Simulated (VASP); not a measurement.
# Gap lost by screening long-range exchange in zinc-blende GaP: from a global hybrid to HSE06

A global hybrid functional opens the band gap by mixing in exact exchange at all distances. HSE keeps that exchange only at short range, which makes calculations on solids cheaper but gives back part of the opening. An estimate of that part tells someone computing GaP how far a gap depends on the choice of hybrid.

## The loss from a nearly constant interaction

In generalised Kohn–Sham theory the gap is close to linear in the share $\alpha$ of exact exchange,

$$E_g(\alpha)\approx E_g(0)+\alpha\,\frac{dE_g}{d\alpha}.$$

HSE splits the Coulomb interaction,

$$\frac1r=\frac{\operatorname{erfc}(\omega r)}{r}+\frac{\operatorname{erf}(\omega r)}{r},$$

and applies exact exchange to the first term only. The second term tends to a constant for $\omega r\ll1$:

$$\frac{\operatorname{erf}(\omega r)}{r}\to c=\frac{2\omega}{\sqrt\pi}.$$

The exchange operator of a constant interaction is $-c\,(e^2/4\pi\varepsilon_0)\,\rho(\mathbf r,\mathbf r')$. The density matrix $\rho$ of one spin projects onto the filled states, so every filled level is lowered by $c\,e^2/4\pi\varepsilon_0$ and the empty levels stay where they are. Removing the share $\alpha$ of this exchange therefore closes the gap by

$$L^{\max}=\alpha\,\frac{e^2}{4\pi\varepsilon_0}\,\frac{2\omega}{\sqrt\pi}.$$

This is an upper limit for given orbitals. The true long-range interaction has a positive Fourier transform, so it lowers filled levels by no more than the constant does, and it lowers empty levels slightly too. One approximation remains: HSE puts semilocal exchange in place of what it removes. This shifts both edges nearly alike, and its effect on the gap is neglected.

For exchange spread over a Gaussian hole with standard deviation $\sigma$ along each axis, the mean interaction is

$$\left\langle\frac{\operatorname{erf}(\omega r)}{r}\right\rangle=\frac{2\omega}{\sqrt\pi}\,\frac{1}{\sqrt{1+2\omega^2\sigma^2}}.$$

The last factor is the share $q$ of the largest loss that actually occurs.

## The numbers for GaP

Starting structures of one or more of the runs came from the Crystallography Open Database.

| quantity | symbol | value | unit | origin |
| --- | --- | --- | --- | --- |
| k-point mesh of the calculation | $\mathbf{k}$ | 5×5×5 | – | setting of the run |
| k-point mesh of the PBE run | $\mathbf{k}_0$ | 8×8×8 | – | setting of the run |
| band edges (indirect gap): valence top, conduction bottom (fractional k) | $\mathbf{k}_v, \mathbf{k}_c$ | (0, 0, 0), (0.444, 0, 0.444) | – | computed [1] |
| PBE gap | $E_g(0)$ | 1.595 | eV | computed [1] |
| share of exact exchange in the global hybrid | $\alpha_g$ | 0.25 | – | setting of the run |
| gap of that global hybrid | $E_g(\alpha_g)$ | 2.958 | eV | computed [2] |
| share of short-range exact exchange in HSE | $\alpha$ | 0.25 | – | setting of the run |
| range parameter of HSE06 | $\omega_6$ | 0.2 | 1/Å | setting of the run |
| computed HSE06 gap, used from here on to size the hole | $E_g^{HSE06}$ | 2.284 | eV | computed [3] |
| electronic dielectric constant, mean (field response) | $\varepsilon_\infty$ | 11.23 | – | computed [4] |
| cubic lattice constant of the cell used | $a$ | 5.45 | Å | from the cell |
| measured lattice constant (cubic lattice parameter, reported bulk value) | $a_{exp}$ | 5.4505 | Å | measured [5] |
| functional and k mesh of the field response | $\mathbf{k}_\varepsilon$ | LDA, 10×10×10 | – | setting of the run |

[1] Computed: VASP 6.6.1, plane waves and PAW, Kohn-Sham DFT, PBE.

[2] Computed: VASP 6.6.1, plane waves and PAW, Kohn-Sham DFT, PBE0.

[3] Computed: VASP 6.6.1, plane waves and PAW, Kohn-Sham DFT, HSE06.

[4] Computed: VASP 6.6.1, plane waves and PAW, Kohn-Sham DFT, LDA.

[5] Measured: "Selective Growth of GaP Crystals on CMOS-Compatible Si Nanotip Wafers by Gas Source Molecular Beam Epitaxy" (2024, PubMed Central 10995952); bulk GaP, literature value; Reported bulk literature value quoted for comparison; no source, method or temperature given.

Constants: $e^2/4\pi\varepsilon_0$ = 14.4 eV Å; $a_B$ = 0.52918 Å.

The slope of the gap with the share of exact exchange is

$$\frac{dE_g}{d\alpha}=\frac{(2.958-1.595)\ \text{eV}}{0.25}=5.452\ \text{eV}.$$

At HSE's share this returns the computed global-hybrid gap,

$$E_g^{\text{glob}}=1.595\ \text{eV}+0.25\times5.452\ \text{eV}=2.958\ \text{eV}.$$

The two shares are equal, so the loss does not rest on the assumed linearity. Its largest value is

$$L_6^{\max}=0.25\times14.4\ \text{eV Å}\times\frac{2\times0.2\ \text{Å}^{-1}}{\sqrt\pi}=0.8124\ \text{eV},$$

which gives the lower estimate of the HSE06 gap:

$$E_g^{06}=2.958\ \text{eV}-0.8124\ \text{eV}=2.146\ \text{eV}.$$

From here on the computed HSE06 gap is an input. The actual loss is $2.958-2.284=0.674$ eV, so

$$q=\frac{0.674\ \text{eV}}{0.8124\ \text{eV}}=0.830,$$

$$\sigma=\frac{1}{0.2\ \text{Å}^{-1}}\sqrt{\frac{1}{2}\left(\frac{1}{0.830^2}-1\right)}=2.4\ \text{Å}.$$

The global hybrid opens the PBE gap by $2.958-1.595=1.363$ eV. The simple limit allows about 60 % of this opening to be lost; in the full calculations about half is lost.

A related estimate keeps exchange at all distances but reduces its share to $1/\varepsilon_\infty$, the factor by which a solid screens exchange at large separation:

$$E_g^{1/\varepsilon}=1.595\ \text{eV}+\frac{5.452\ \text{eV}}{11.23}=2.080\ \text{eV}.$$

| quantity | by hand | reference | unit | hand value less reference |
| --- | --- | --- | --- | --- |
| HSE06 gap with the largest loss, against the HSE06 calculation | 2.146 | 2.284 (a) | eV | −0.14 (−6.0 %) |
| gap at share 1/ε∞, against measurement (fundamental indirect gap) | 2.080 | 2.34 (b) | eV | −0.260 (−11.1 %) |

(a) Full calculation, as in [3].

(b) Measured: "Stacking defects in GaP nanowires: Electronic structure and optical properties" (2018, arXiv:1810.01194); 10 K; bulk GaP, literature value; literature value quoted for comparison; method not stated, so exciton correction unknown.

## What the differences mean

The estimate with the largest loss lies 0.14 eV below the HSE06 calculation, on the side the limit requires. The finite range of exchange accounts for part of this. For small $x=\omega r$, the interaction falls below its constant value by the fraction $x^2/3$. At the Ga–P bond length, roughly 2.4 Å, that is about 7 %, whereas the reduction found from the full calculations is 17 %. Exchange reaching beyond the nearest neighbours and the lowering that long-range exact exchange by itself gives the conduction edge can supply the rest, and the neglected semilocal replacement may also contribute; their separate sizes are not determined here.

For this reason $\sigma$ is an effective range for both band edges, not a measured width of the valence hole. It is also sensitive: a relative change in $q$ produces a change about three times as large in $\sigma$, with opposite sign. Unscreened exchange converges slowly on a mesh such as 5×5×5, where the treatment of the Coulomb singularity matters. An error of 0.05 eV in the global-hybrid gap would move $\sigma$ by roughly 0.6 Å.

The gap at share $1/\varepsilon_\infty$ is 0.260 eV below the measured indirect gap at 10 K. LDA usually makes $\varepsilon_\infty$ too large, by roughly 10 to 20 %; correcting this would raise the estimate by about 0.05 to 0.1 eV. The larger cause, argued from the physics of screening, is that a single share of about 0.09 also weakens short-range exchange, which the crystal screens much less. The lattice constant is not to blame, since the cell matches the reported bulk value. Spin–orbit coupling and zero-point motion, both absent here, would lower the computed gap and widen the miss. So would an exciton correction, if the quoted measurement is an uncorrected optical edge.

## Use in a calculation or a design

The worked result is most useful for judging a change of range parameter. With $\sigma$ held fixed, differentiating the Gaussian expression gives

$$\frac{d\ln L}{d\ln\omega}=\frac{1}{1+2\omega^2\sigma^2}=q^2\approx0.7.$$

Raising $\omega$ by 10 % thus lowers the HSE gap of GaP by about 0.05 eV. The uncertainty in $\sigma$ changes this shift by only about 0.01 eV, so the rule is good enough to decide whether a new hybrid run is worthwhile.

The largest-loss formula needs no HSE run and serves for planning where an error of 0.15 eV is tolerable. The $1/\varepsilon_\infty$ estimate is too coarse for placing an absorption edge or a detector's cut-off; for that purpose the measured gap at the operating temperature should be used.

Measured cost of this study's runs, whether or not they are used above (VASP, GaP, 2 atoms, cutoff 350 eV), all on 4 MPI ranks of Intel Xeon 6975P-C (Granite Rapids), shared host:

| run | level | k-mesh | wall time |
| --- | --- | --- | --- |
| SCF and bands | PBE | 8×8×8 | 4 s |
| SCF and bands | HSE06 | 5×5×5 | 3 min |
| dielectric response | LDA | 10×10×10 | 27 s |
| SCF and bands | PBE0 | 5×5×5 | 2.8 min |
